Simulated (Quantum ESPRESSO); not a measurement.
Entries from a set of simulations; values are calculated unless marked as measured.

Al K-edge XANES of Al2O3 (Corundum, R-3c). Symmetry: R-3c, No. 167, trigonal system. The conventional cell has a = 4.760 Å, b = 4.760 Å, c = 12.996 Å, α = 90.00°, β = 90.00°, γ = 120.00°. Nearest to Al lie 6 O at 1.85 to 1.97 Å. O has 4 Al at 1.85 to 1.97 Å nearest. Farther neighbours and most contacts between anions are not listed. The calculation used X-ray absorption near-edge structure, plane-wave PAW PBE, one-electron final states by a Lanczos continued fraction (and 2 further levels or steps) in Quantum ESPRESSO 7.5, with absorber element Al, edge K, core hole FCH, operator dipole, 7×7×7 k-mesh, broadening Lorentzian half width 0.4 eV, core width tabulated 0.42 eV, cutoff 47 Ry, hole distance 4.76 Å in one of its runs. The absorber and edge are Al K, atom 1 of the ground-state input (counted from 1) and the surroundings are 3 O at 1.85 Å and 3 O at 1.97 Å (distorted octahedral, site symmetry 3). The highest intensity below 16 eV is 4.4 eV above the zero, height 2.80 and the photon energy of the zero, with the added terms is 1560.7 eV (raw 1574.7 eV; uncertain by a few eV). The Al K edge of atom 1, with 3 O at 1.85 Å and 3 O at 1.97 Å (distorted octahedral, site symmetry 3), has its highest intensity of the first 16 eV at 4.4 eV above the zero, near 1565 eV in photon energy (uncertain by a few eV), 2.8 times the mean level of the first 20 eV (Lorentzian half width 0.4 eV). With each curve scaled to its own mean, the area from −2 to 6 eV with the hole is 7.5 against 2.7, and the centre of weight from −1 to 20 eV moves by -2.4 eV: the hole pulls the absorber's empty states down. The holes are only 4.8 Å apart, so the shape is probably not converged with cell size; no larger cell was run here. The structure is a published determination, not relaxed.

Wall times in the study that this comes from, which may hold more runs than are used here (PBE, Al2O3, 10 atoms), on shared hosts:

| program | run | k-mesh | cutoff | core hole | hardware | runs | wall time |
| --- | --- | --- | --- | --- | --- | --- | --- |
| Quantum ESPRESSO's pw.x | SCF | 5×5×5 to 7×7×7 | 47 Ry | various | 8 MPI ranks of Arm Neoverse V2 | 4 | 12 to 47 s each |
| Quantum ESPRESSO's xspectra.x | absorption spectrum | 6×6×6 to 7×7×7 | 47 Ry | various | 8 MPI ranks of Arm Neoverse V2 | 3 | 76 s to 1.7 min each |
| Quantum ESPRESSO's xspectra.x | a stored spectrum broadened anew | 6×6×6 to 7×7×7 | 47 Ry | various | 1 thread of Arm Neoverse V2 | 3 | 5.7 to 8.6 s each |
| Quantum ESPRESSO's ld1.x | pseudopotential | – | – | FCH | 1 thread of Arm Neoverse V2 | 1 | 0.71 s |
| Quantum ESPRESSO's xspectra.x | absorption spectrum (altered settings) | 4×4×4 to 7×7×7 | 35 Ry to 47 Ry | FCH | 8 MPI ranks of Arm Neoverse V2 | 3 | 16 to 60 s each |
| Quantum ESPRESSO's pw.x | SCF (altered settings) | 5×5×5 | 35 Ry | various | 8 MPI ranks of Arm Neoverse V2 | 2 | 7.1 to 8.9 s each |

Each time is that of one step. Some steps read the files of earlier runs, which need not all be listed here.

[Hosts, paths, dates, database ids (printed as entryN), source tags and the programs' standing remarks are cut or masked in the printed files.]

[Lists of maxima count a maximum above −3 eV only where it reaches 4 % of the highest in the window and stands out from its surroundings by 2 % of it (1.5 % where it reaches 55 %); shoulders and weaker maxima are passed over, and of the rest the first, up to two pre-edge ones and the few strongest are named.]
